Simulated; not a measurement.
# Li_La in LiLaO2 (P2_1/c), charge −1

One charge state (−1) of a antisite in LiLaO2 (P2_1/c), run in a cell of 64 host atoms with 1 La taken out and 1 Li put in.

Main program and level: unnamed code; plane-wave PAW DFT, PBEsol; relaxation and single points of a defect supercell at fixed charge in a uniform background.

**1. The structure**

The cell holds 64 atoms: 17 Li, 15 La and 32 O. Cell: a = 10.981 Å, b = 9.563 Å, c = 10.981 Å, α = 111.2°, β = 111.8°, γ = 111.1°. It derives from LiLaO2 (space group P2_1/c). Nearest the centre at fractional (0.313, 0.498, 0.614): Li17 at 0.00 Å, O61 at 2.41 Å, O49 at 2.45 Å, O46 at 2.46 Å, O34 at 2.48 Å, O57 at 2.50 Å, O40 at 2.53 Å, O41 at 2.54 Å. The cell carries charge −1.

The host's dielectric constants go in as inputs: (4.50, 4.58, 4.51) for the electrons alone, principal values (19.87, 20.07, 24.42) with the ions, from a response run on this crystal (DFPT, PBEsol) at that run's own cell.

The cell's shortest repeat is 9.6 Å.

The total moment is held at 1 μB.

**2. Geometry, PBEsol**

Each atom starts 0.05 Å or so off its site in a random direction. Forces are taken at one point at (¼, ¼, ¼). The cell holds 1 electron more than the neutral one, with a uniform background that keeps it neutral on the whole. The electron count is odd, so at least one spin is unpaired; this run locks the moment at 1 μB.

File qm1_M1.relax/input.yaml:

```yaml
crystal:
  lattice:
    - [-7.10172383, 6.15869257, 5.67639954]
    - [4.55785073, -6.15869257, 5.72242795]
    - [7.10172383, 6.15869257, -5.67639954]
  atoms:
    - { symbol: Li, position: [0.33570452, 0.3238903, 0.34722589] }
    - { symbol: Li, position: [0.33570452, 0.8238903, 0.84722589] }
    - { symbol: Li, position: [0.83570452, 0.3238903, 0.84722589] }
    - { symbol: Li, position: [0.83570452, 0.8238903, 0.34722589] }
    - { symbol: Li, position: [0.02333559, 0.4261097, 0.26181421] }
    - { symbol: Li, position: [0.02333559, 0.9261097, 0.76181421] }
    - { symbol: Li, position: [0.52333559, 0.4261097, 0.76181421] }
    - { symbol: Li, position: [0.52333559, 0.9261097, 0.26181421] }
    - { symbol: Li, position: [0.16429548, 0.1761097, 0.65277411] }
    - { symbol: Li, position: [0.16429548, 0.6761097, 0.15277411] }
    - { symbol: Li, position: [0.66429548, 0.1761097, 0.15277411] }
    - { symbol: Li, position: [0.66429548, 0.6761097, 0.65277411] }
    - { symbol: Li, position: [0.47666441, 0.0738903, 0.73818579] }
    - { symbol: Li, position: [0.47666441, 0.5738903, 0.23818579] }
    - { symbol: Li, position: [0.97666441, 0.0738903, 0.23818579] }
    - { symbol: Li, position: [0.97666441, 0.5738903, 0.73818579] }
    - { symbol: Li, position: [0.31346854, 0.49787746, 0.61403179] }
    - { symbol: La, position: [0.31346854, 0.99787746, 0.11403179] }
    - { symbol: La, position: [0.81346854, 0.49787746, 0.11403179] }
    - { symbol: La, position: [0.81346854, 0.99787746, 0.61403179] }
    - { symbol: La, position: [0.11615433, 0.25212254, 0.06559107] }
    - { symbol: La, position: [0.11615433, 0.75212254, 0.56559107] }
    - { symbol: La, position: [0.61615433, 0.25212254, 0.56559107] }
    - { symbol: La, position: [0.61615433, 0.75212254, 0.06559107] }
    - { symbol: La, position: [0.18653146, 0.00212254, 0.38596821] }
    - { symbol: La, position: [0.18653146, 0.50212254, 0.88596821] }
    - { symbol: La, position: [0.68653146, 0.00212254, 0.88596821] }
    - { symbol: La, position: [0.68653146, 0.50212254, 0.38596821] }
    - { symbol: La, position: [0.38384567, 0.24787746, 0.93440893] }
    - { symbol: La, position: [0.38384567, 0.74787746, 0.43440893] }
    - { symbol: La, position: [0.88384567, 0.24787746, 0.43440893] }
    - { symbol: La, position: [0.88384567, 0.74787746, 0.93440893] }
    - { symbol: O, position: [0.12729314, 0.05250471, 0.16469353] }
    - { symbol: O, position: [0.12729314, 0.55250471, 0.66469353] }
    - { symbol: O, position: [0.62729314, 0.05250471, 0.66469353] }
    - { symbol: O, position: [0.62729314, 0.55250471, 0.16469353] }
    - { symbol: O, position: [0.11218881, 0.19749529, 0.82478842] }
    - { symbol: O, position: [0.11218881, 0.69749529, 0.32478842] }
    - { symbol: O, position: [0.61218881, 0.19749529, 0.32478842] }
    - { symbol: O, position: [0.61218881, 0.69749529, 0.82478842] }
    - { symbol: O, position: [0.37270686, 0.44749529, 0.83530647] }
    - { symbol: O, position: [0.37270686, 0.94749529, 0.33530647] }
    - { symbol: O, position: [0.87270686, 0.44749529, 0.33530647] }
    - { symbol: O, position: [0.87270686, 0.94749529, 0.83530647] }
    - { symbol: O, position: [0.38781119, 0.30250471, 0.17521158] }
    - { symbol: O, position: [0.38781119, 0.80250471, 0.67521158] }
    - { symbol: O, position: [0.88781119, 0.30250471, 0.67521158] }
    - { symbol: O, position: [0.88781119, 0.80250471, 0.17521158] }
    - { symbol: O, position: [0.08328271, 0.18499896, 0.47130777] }
    - { symbol: O, position: [0.08328271, 0.68499896, 0.97130777] }
    - { symbol: O, position: [0.58328271, 0.18499896, 0.97130777] }
    - { symbol: O, position: [0.58328271, 0.68499896, 0.47130777] }
    - { symbol: O, position: [0.28630881, 0.06500104, 0.64828375] }
    - { symbol: O, position: [0.28630881, 0.56500104, 0.14828375] }
    - { symbol: O, position: [0.78630881, 0.06500104, 0.14828375] }
    - { symbol: O, position: [0.78630881, 0.56500104, 0.64828375] }
    - { symbol: O, position: [0.41671729, 0.31500104, 0.52869223] }
    - { symbol: O, position: [0.41671729, 0.81500104, 0.02869223] }
    - { symbol: O, position: [0.91671729, 0.31500104, 0.02869223] }
    - { symbol: O, position: [0.91671729, 0.81500104, 0.52869223] }
    - { symbol: O, position: [0.21369119, 0.43499896, 0.35171625] }
    - { symbol: O, position: [0.21369119, 0.93499896, 0.85171625] }
    - { symbol: O, position: [0.71369119, 0.43499896, 0.85171625] }
    - { symbol: O, position: [0.71369119, 0.93499896, 0.35171625] }
  host:
    repeats: [1, 1, 1]
    atoms:
      - { symbol: Li, position: [0.33570452, 0.3238903, 0.34722589] }
      - { symbol: Li, position: [0.33570452, 0.8238903, 0.84722589] }
      # ... 62 more atoms of the perfect host
total_charge: -1
basis:
  ecutwfc: 420
  xc_grid: 2
hamiltonian:
  xc: pbesol
kpoints:
  mp_grid: { grid: [1, 1, 1], shift: [0.25, 0.25, 0.25] }
magnetization:
  spin_polarized: true
  initial_magnetization: 1
  spin_locking: { lock_magnetization: hard }
scf:
  occupations: { method: fixed }
  max_iter: 100
output:
  forces: true
  charged_corrections:
    epsilon: [4.5, 4.58, 4.51]
    static_epsilon: [[20.94, 0.0, 1.74], [0.0, 19.87, 0.0], [1.74, 0.0, 23.55]]
    defect_position: [0.313469, 0.497877, 0.614032]
relax:
  f_tol: 0.02
  max_steps: 80
  random_displacement: { amplitude: 0.05, seed: 2456 }
checkpoint:
  write: "../qm1_M1.relax.run"
  compress: false
  write_wavefunctions: true
  write_every: 100000
```

On the command line:

```
dft run input.yaml --threads 4 --pin off --max-ram 7536MiB --backend cpu --events-out ev --progress --plain --runs-dir out
```

Numbers of over 12 decimals in the logs are rounded to 6 here.

What it wrote:

```text
[... repeated set-up lines and file paths are left out, and long positions are rounded to six places ...]
Engine: dft, aarch64-unknown-linux-gnu
Pseudopotentials: kind: paw
Pseudopotential: Li, paw, valence charge 3, recommended cutoff 420 eV (normal), Li.paw
Pseudopotential: La, paw, valence charge 11, recommended cutoff 420 eV (normal), La.paw
Pseudopotential: O, paw, valence charge 6, recommended cutoff 420 eV (normal), O.paw
Functional definition: PBEsol
  exchange = pbesol_x
  correlation = pbesol_c
Crystal: 64 atoms, lattice volume = 819.245 Å³
Basis set: ecut = 420 eV, 16015 PW (Γ), exchange–correlation on 150×128×150 points (8 copies of the dense FFT grid, shifted against one another)
Bands: 269, of which v1, the nominal top of the filled ones, is band 205 counted from 1 (204 counted from 0)
Symmetry: 1 space group operations
k-points: 1
Non-local potential: Li, projectors of the file, l = 0: 3, l = 1: 2, l = 2: 1
Non-local potential: La, projectors of the file, l = 0: 3, l = 1: 2, l = 2: 2, l = 3: 3
Non-local potential: O, projectors of the file, l = 0: 2, l = 1: 2, l = 2: 1
PAW form: soft (Blöchl's): semilocal exchange-correlation on the pseudo side does not see the compensation charge
PAW frozen core: La, regenerated for the run's functional, and the local potential with it (the file was generated under x = pbe(κ = 0.804, μ = 0.219515), c = pbe(β = 0.066725))
PAW frozen core: O, regenerated for the run's functional, and the local potential with it (the file was generated under x = pbe(κ = 0.804, μ = 0.219515), c = pbe(β = 0.066725))
PAW one-centre angular grid: Li, 110 points (default); XC on 64 Gauss nodes
PAW one-centre angular grid: La, 590 points (default); XC on 64 Gauss nodes
PAW one-centre angular grid: O, 110 points (default); XC on 64 Gauss nodes
Initial density: superposition of atomic densities (chi_scale 0.1, normalization cell, long waves kept (reshape's long-wave potential 0.20 eV rms))
Starting moments: Σ|m| = 1 μB on 64 of 64 sites
Initial wavefunctions: pseudopotential atomic-orbital guess
Functional: x = pbesol(κ = 0.804, μ = 0.123457), c = pbesol(β = 0.046)
SCF iter   1: F=—  HF=-113909.834629 eV  |F-HF|=—  |Δ(HF+E_count)|=         —  Δρ=3.91e-2 (↑3.57e-2 ↓3.91e-2)  dr2=5.24e1  dr2_m=2.03e-1  M=1.000 μB ∫|m|=1.043 μB  β_m=0.30  ethr=3.10e-3  ⟨swp⟩=5.0  Hψ=1806  notcnv=0  defer=95
preconditioner: auto → Resta (q_TF=auto, 2.430 Å⁻¹)  ε∞=6.0  [insulator: Δε(μ)=0.128 eV  Ē_g=10.726 eV  n_scr=194 (ndim 8)  ℏωp=24.1 eV  f_vac=0.000  ε∞_Penn≈6.0]
spin=Collinear: Resta preconditioning applied to the charge; magnetization (m = ρ↑ − ρ↓) channel mixes plain (no charge-response kernel on spin).
SCF iter   2: F=—  HF=-113902.268345 eV  |F-HF|=—  |Δ(HF+E_count)|=    7.57e0  Δρ=1.68e-2 (↑1.44e-2 ↓1.68e-2)  dr2=1.05e1  dr2_m=1.39e-1  M=1.000 μB ∫|m|=1.055 μB  β_m=0.36  ethr=3.10e-3  ⟨swp⟩=4.5  Hψ=884  notcnv=0  defer=123
SCF iter   3: F=—  HF=-113901.679937 eV  |F-HF|=—  |Δ(HF+E_count)|=   5.88e-1  Δρ=1.73e-2 (↑9.40e-3 ↓1.73e-2)  dr2=7.25e0  dr2_m=3.28e-1  M=1.000 μB ∫|m|=1.098 μB  β_m=0.45  ethr=2.56e-3  ⟨swp⟩=4.0  Hψ=639  notcnv=0  defer=123
SCF iter   4: F=—  HF=-113901.602598 eV  |F-HF|=—  |Δ(HF+E_count)|=   7.73e-2  Δρ=1.56e-2 (↑7.75e-3 ↓1.56e-2)  dr2=5.03e0  dr2_m=2.19e-1  M=1.000 μB ∫|m|=1.129 μB  β_m=0.41  ethr=1.77e-3  ⟨swp⟩=3.0  Hψ=750  notcnv=0  defer=124
SCF iter   5: F=—  HF=-113901.182587 eV  |F-HF|=—  |Δ(HF+E_count)|=   4.20e-1  Δρ=1.35e-2 (↑2.76e-3 ↓1.35e-2)  dr2=2.28e0  dr2_m=2.73e-1  M=1.000 μB ∫|m|=1.167 μB  β_m=0.35  ethr=1.23e-3  ⟨swp⟩=3.0  Hψ=586  notcnv=0  defer=125
SCF iter   6: F=—  HF=-113901.084554 eV  |F-HF|=—  |Δ(HF+E_count)|=   9.80e-2  Δρ=8.84e-3 (↑1.96e-3 ↓8.84e-3)  dr2=9.26e-1  dr2_m=1.26e-1  M=1.000 μB ∫|m|=1.155 μB  β_m=0.45  ethr=5.59e-4  ⟨swp⟩=2.5  Hψ=502  notcnv=0  defer=125
SCF iter   7: F=—  HF=-113901.051631 eV  |F-HF|=—  |Δ(HF+E_count)|=   3.29e-2  Δρ=6.29e-3 (↑1.54e-3 ↓6.29e-3)  dr2=4.15e-1  dr2_m=7.71e-2  M=1.000 μB ∫|m|=1.147 μB  β_m=0.65  ethr=2.26e-4  ⟨swp⟩=3.0  Hψ=500  notcnv=0  defer=125
SCF iter   8: F=—  HF=-113901.115136 eV  |F-HF|=—  |Δ(HF+E_count)|=   6.35e-2  Δρ=8.85e-3 (↑1.83e-3 ↓8.85e-3)  dr2=1.14e0  dr2_m=1.15e-1  M=1.000 μB ∫|m|=1.171 μB  β_m=0.51  ethr=1.02e-4  ⟨swp⟩=3.5  Hψ=723  notcnv=0  defer=125  recentre
SCF iter   9: F=—  HF=-113901.053594 eV  |F-HF|=—  |Δ(HF+E_count)|=   6.15e-2  Δρ=2.93e-3 (↑5.07e-4 ↓2.93e-3)  dr2=9.53e-2  dr2_m=1.59e-2  M=1.000 μB ∫|m|=1.139 μB  β_m=0.49  ethr=1.02e-4  ⟨swp⟩=3.0  Hψ=845  notcnv=0  defer=125
SCF iter  10: F=—  HF=-113901.052457 eV  |F-HF|=—  |Δ(HF+E_count)|=   1.14e-3  Δρ=2.42e-3 (↑3.34e-4 ↓2.42e-3)  dr2=5.95e-2  dr2_m=1.08e-2  M=1.000 μB ∫|m|=1.140 μB  β_m=0.74  ethr=2.33e-5  ⟨swp⟩=3.0  Hψ=583  notcnv=0  defer=125
SCF iter  11: F=—  HF=-113901.053694 eV  |F-HF|=—  |Δ(HF+E_count)|=   1.24e-3  Δρ=1.79e-3 (↑2.39e-4 ↓1.79e-3)  dr2=3.76e-2  dr2_m=5.62e-3  M=1.000 μB ∫|m|=1.142 μB  β_m=0.64  ethr=1.45e-5  ⟨swp⟩=3.0  Hψ=606  notcnv=0  defer=125
SCF iter  12: F=—  HF=-113901.051886 eV  |F-HF|=—  |Δ(HF+E_count)|=   1.81e-3  Δρ=6.62e-4 (↑1.64e-4 ↓6.62e-4)  dr2=5.18e-3  dr2_m=7.94e-4  M=1.000 μB ∫|m|=1.141 μB  β_m=0.62  ethr=9.18e-6  ⟨swp⟩=2.0  Hψ=438  notcnv=0  defer=125
SCF iter  13: F=—  HF=-113901.051623 eV  |F-HF|=—  |Δ(HF+E_count)|=   2.63e-4  Δρ=3.80e-4 (↑7.66e-5 ↓3.80e-4)  dr2=1.80e-3  dr2_m=2.60e-4  M=1.000 μB ∫|m|=1.140 μB  β_m=0.61  ethr=1.27e-6  ⟨swp⟩=2.0  Hψ=851  notcnv=0  defer=125
SCF iter  14: F=—  HF=-113901.051584 eV  |F-HF|=—  |Δ(HF+E_count)|=   3.95e-5  Δρ=2.17e-4 (↑4.86e-5 ↓2.17e-4)  dr2=5.19e-4  dr2_m=7.90e-5  M=1.000 μB ∫|m|=1.140 μB  β_m=0.57  ethr=4.41e-7  ⟨swp⟩=2.0  Hψ=763  notcnv=0  defer=125
SCF iter  15: F=—  HF=-113901.051573 eV  |F-HF|=—  |Δ(HF+E_count)|=   1.14e-5  Δρ=8.55e-5 (↑2.63e-5 ↓8.55e-5)  dr2=8.84e-5  dr2_m=1.21e-5  M=1.000 μB ∫|m|=1.140 μB  β_m=0.57  ethr=1.27e-7  ⟨swp⟩=2.0  Hψ=462  notcnv=0  defer=125
SCF iter  16: F=—  HF=-113901.051585 eV  |F-HF|=—  |Δ(HF+E_count)|=   1.25e-5  Δρ=1.82e-4 (↑2.65e-5 ↓1.82e-4)  dr2=3.88e-4  dr2_m=5.41e-5  M=1.000 μB ∫|m|=1.140 μB  β_m=0.39  ethr=2.16e-8  ⟨swp⟩=2.0  Hψ=714  notcnv=0  defer=125  recentre
SCF iter  17: F=—  HF=-113901.051572 eV  |F-HF|=—  |Δ(HF+E_count)|=   1.27e-5  Δρ=7.96e-5 (↑1.38e-5 ↓7.96e-5)  dr2=6.21e-5  dr2_m=1.16e-5  M=1.000 μB ∫|m|=1.139 μB  β_m=0.38  ethr=2.16e-8  ⟨swp⟩=2.0  Hψ=708  notcnv=0  defer=125
SCF iter  18: F=—  HF=-113901.051572 eV  |F-HF|=—  |Δ(HF+E_count)|=   4.31e-7  Δρ=2.62e-5 (↑5.49e-6 ↓2.62e-5)  dr2=9.25e-6  dr2_m=1.07e-6  M=1.000 μB ∫|m|=1.139 μB  β_m=0.31  ethr=2.44e-9  ⟨swp⟩=2.5  Hψ=1455  notcnv=0
[...]
relax step   3: F+E_penalty+E_count = -113902.32111369 eV  Δ(F+E_penalty+E_count) = -8.397e-1 eV  max|allowed force component| = 3.325e-1 eV/Å  Δτ_max = 0.1424 Å  (11 SCF iters, dr2 threshold 1.00e-4 eV, accepted)
relax step   4: F+E_penalty+E_count = -113902.47129876 eV  Δ(F+E_penalty+E_count) = -1.502e-1 eV  max|allowed force component| = 2.837e-1 eV/Å  Δτ_max = 0.2000 Å  (13 SCF iters, dr2 threshold 6.91e-6 eV, accepted)
relax step   5: F+E_penalty+E_count = -113902.59860764 eV  Δ(F+E_penalty+E_count) = -1.273e-1 eV  max|allowed force component| = 1.496e-1 eV/Å  Δτ_max = 0.1960 Å  (13 SCF iters, dr2 threshold 5.03e-6 eV, accepted)
relax step   6: F+E_penalty+E_count = -113902.65464145 eV  Δ(F+E_penalty+E_count) = -5.603e-2 eV  max|allowed force component| = 1.116e-1 eV/Å  Δτ_max = 0.1550 Å  (12 SCF iters, dr2 threshold 6.22e-6 eV, accepted)
relax step   7: F+E_penalty+E_count = -113902.69352636 eV  Δ(F+E_penalty+E_count) = -3.888e-2 eV  max|allowed force component| = 1.460e-1 eV/Å  Δτ_max = 0.2000 Å  (14 SCF iters, dr2 threshold 3.46e-6 eV, accepted)
relax step   8: F+E_penalty+E_count = -113902.71405477 eV  Δ(F+E_penalty+E_count) = -2.053e-2 eV  max|allowed force component| = 1.229e-1 eV/Å  Δτ_max = 0.1959 Å  (11 SCF iters, dr2 threshold 1.19e-5 eV, accepted)
relax step   9: F+E_penalty+E_count = -113902.73022121 eV  Δ(F+E_penalty+E_count) = -1.617e-2 eV  max|allowed force component| = 1.438e-1 eV/Å  Δτ_max = 0.0907 Å  (10 SCF iters, dr2 threshold 1.07e-5 eV, accepted)
relax step  10: F+E_penalty+E_count = -113902.73791223 eV  Δ(F+E_penalty+E_count) = -7.691e-3 eV  max|allowed force component| = 6.418e-2 eV/Å  Δτ_max = 0.0325 Å  (8 SCF iters, dr2 threshold 1.46e-5 eV, accepted)
relax step  11: F+E_penalty+E_count = -113902.73992564 eV  Δ(F+E_penalty+E_count) = -2.013e-3 eV  max|allowed force component| = 1.881e-2 eV/Å  Δτ_max = 0.0124 Å  (10 SCF iters, dr2 threshold 8.21e-7 eV, accepted)
iter 1 solved again at ethr=1.16e-11 eV; its pass at ethr=3.10e-3 eV (dr2=4.73e-8 eV) is discarded
SCF iter   1: F=—  HF=-113902.739926 eV  |F-HF|=—  |Δ(HF+E_count)|=         —  Δρ=1.64e-6 (↑5.66e-7 ↓1.64e-6)  dr2=4.73e-8  dr2_m=3.32e-9  M=1.000 μB ∫|m|=1.146 μB  β_m=0.30  ethr=1.16e-11  ⟨swp⟩=1.0  Hψ=1224  notcnv=0  defer=114
iter 2 did not close the SCF: its close was put off for a magnetic moment that had not settled (scf_convergence_deferred on its scf_iter line)
SCF iter   2: F=-113902.739926 eV  HF=-113902.739926 eV  |F-HF|=1.07e-8  |Δ(HF+E_count)|=   2.07e-9  Δρ=8.96e-7 (↑3.47e-7 ↓8.96e-7)  dr2=1.51e-8  dr2_m=8.59e-10  M=1.000 μB ∫|m|=1.146 μB  β_m=0.26  ethr=1.16e-11  ⟨swp⟩=3.0  Hψ=1108  notcnv=0
SCF iter   3: F=-113902.739926 eV  HF=-113902.739926 eV  |F-HF|=6.69e-10  |Δ(HF+E_count)|=  7.57e-10  Δρ=2.61e-7 (↑2.16e-7 ↓2.61e-7)  dr2=2.11e-9  dr2_m=8.49e-11  M=1.000 μB ∫|m|=1.146 μB  ethr=3.70e-12  ⟨swp⟩=1.0  Hψ=999  notcnv=0
SCF 12 converged in 3 iterations: F = -113902.739926 eV  dr2 = 2.11e-9
relax step  12: F+E_penalty+E_count = -113902.73992567 eV  Δ(F+E_penalty+E_count) = -3.530e-8 eV  max|allowed force component| = 1.879e-2 eV/Å  Δτ_max = 0.0000 Å  (3 SCF iters, accepted)
NSCF: frozen V_eff on 1 k-points
the band table was solved once a step of the walk had ended and its energy, with any forces and stress, was formed, with the checks that follow a solve (2740 applications of the Hamiltonian). They found nothing against the state; [...]
SCF converged after 3 iterations
Magnetization: 1.0000 μB (205.0000 up, 204.0000 down)
Absolute magnetization: 1.1484 μB (∫|ρ↑−ρ↓|, with the PAW one-centre terms)
Spin contamination: 0.0008 ħ² per cell (⟨S²⟩ above its minimum at these occupations)
Per-site moments (μB) at R_I (Å): [(-0.000137382, 0.767212), (-0.000117048, 0.796682), (-0.000170009, 0.782651), [... 61 left out ...]
Free energy (F): -113902.739926 eV
Harris-Foulkes:  -113902.739926 eV  (|F-HF|=6.69e-10)
Internal energy: -113902.739926 eV  (E = F + TS)
E sigma→0 (E₀):  -113902.739926 eV
Fermi energy:    8.042036 (↑ 7.998162, ↓ 8.042036) eV
--- Per-component energies (eV) ---
  E_band       = -1485.861004
  E_kinetic    = 8906.423626
  E_local      = -16551.400171  (includes V_loc(G=0)·N_el)
  E_nonlocal   = 2457.418846
  E_hartree    = 5763.739034
  E_xc         = -4636.720560
  E_vxc        = -5499.763825  (∫ρ·V_xc dr)
  E_paw        = -85146.998426  (= ΣΔE_a)
  E_vpaw       = -2326.095303  (= ΣTr[D̂ρ^β])
  E_aug_tail   = 0.077464  (compensation charges beyond the density's cutoff)
  E_ewald      = -24698.951595
  E_core_change = 3.671855  (= ΣΔE_core)
  E_smearing   = -0.000000  (= −TS)
  E_closure    = 0.000000  (closes the sum)
  E_deformation_potential = -19.975478  (in the stress; not in F)
  Σ components = -113902.739926   (vs F -113902.739926, Δ=0.00e0)
--- Forces (eV/Å), atoms counted from 1 ---
  atom   1  Li     0.00731210     0.00436943    -0.00782807
  atom   2  Li     0.00161775    -0.00051373    -0.00215758
  [... 4 atoms left out ...]
  atom   7  Li    -0.00332998    -0.00483556    -0.00205838
  [... 9 atoms left out ...]
  atom  17  Li    -0.00974392     0.00308356    -0.00482341
  [... 16 atoms left out ...]
  atom  34  O      0.00336442    -0.00295364    -0.00158280
  [... 5 atoms left out ...]
  atom  40  O      0.00181832    -0.00394585     0.00604852
  atom  41  O      0.00034102     0.00637049     0.00348613
  [... 4 atoms left out ...]
  atom  46  O     -0.00089324     0.00883764     0.00200735
  [... 2 atoms left out ...]
  atom  49  O      0.00948287    -0.00832932     0.00148636
  [... 7 atoms left out ...]
  atom  57  O     -0.00176638     0.00445663    -0.00030163
  [... 3 atoms left out ...]
  atom  61  O      0.00117010     0.00091920     0.00462547
  [... 3 atoms left out ...]
  max |Σ_I F_I| component: 1.23e-5 eV/Å
--- Charged-cell corrections in eV (Makov–Payne, q = -1.000 e, ε = [[20.940, 0.000, 1.740], [0.000, 19.870, 0.000], [1.740, 0.000, 23.550]]) ---
  F (periodic)     = -113902.739926  (uncorrected; the corrections below are reported, never added to it)
  E_corr1          = +0.103348  (monopole, q²α_M/2ε̄L, of the cell on which ε is isotropic)
  F Makov-Payne    = -113902.636578  (F + E_corr1; no measured alignment; for a localised charge, not one spread in a band: unchecked)
  no potential alignment in this run, which stands beside a crystal: run the host's input off dft write-host-input, and read the two finished runs by dft place-levels (neither reads a slab, a wire or a sheet, whose cell leaves a vacuum)
--- Band table (eV) ---
  k-point 0 ↑: bands = ["-34.6644", "-34.5771", "-34.5652", "-34.5634", [... 261 left out ...] "13.5364", "13.5462", "13.5537", "13.5681"]
  k-point 0 ↓: bands = ["-34.6646", "-34.5778", "-34.5660", "-34.5636", [... 261 left out ...] "13.5380", "13.5475", "13.5552", "13.5698"]
--- Relaxed structure (12 steps of the walk, 12 accepted, 0 SCFs on fresh bases) ---
  F+E_penalty+E_count = -113902.73992567 eV   max|allowed force component| = 1.879e-2 eV/Å
  atoms:
    - { symbol: Li, position: [0.332890, 0.325503, 0.343967] }
    - { symbol: Li, position: [0.333952, 0.799365, 0.832664] }
    [... 4 atoms left out ...]
    - { symbol: Li, position: [0.504872, 0.443141, 0.752224] }
    [... 9 atoms left out ...]
    - { symbol: Li, position: [0.256380, 0.406705, 0.524056] }
    [... 16 atoms left out ...]
    - { symbol: O, position: [0.111620, 0.561539, 0.670368] }
    [... 5 atoms left out ...]
    - { symbol: O, position: [0.631811, 0.710498, 0.841584] }
    - { symbol: O, position: [0.382790, 0.451637, 0.853196] }
    [... 4 atoms left out ...]
    - { symbol: O, position: [0.386605, 0.819010, 0.678741] }
    [... 2 atoms left out ...]
    - { symbol: O, position: [0.084181, 0.185145, 0.467592] }
    [... 7 atoms left out ...]
    - { symbol: O, position: [0.422994, 0.329698, 0.527033] }
    [... 3 atoms left out ...]
    - { symbol: O, position: [0.204280, 0.426169, 0.343132] }
    [... 3 atoms left out ...]
```

The job ended after 4.7 min (4 threads of Arm Neoverse V2, shared host; peak memory 2.6 GiB).

(Part 1 of 2 ends here.)

[Logs are printed without paths, hosts, clocks, repeated set-up lines and the standing remarks that a program may print on its own settings, such as how far it seeks lower states.]

[Hosts, paths, dates, database ids (printed as entryN), source tags and the programs' standing remarks are cut or masked in the printed files.]

[A defect's name tells the site on which it was built; relaxed atoms can leave that site.]

[For some hosts the program warned that the k-mesh of the response run may be too coarse for force constants and the static dielectric constant; such warnings are not shown here.]
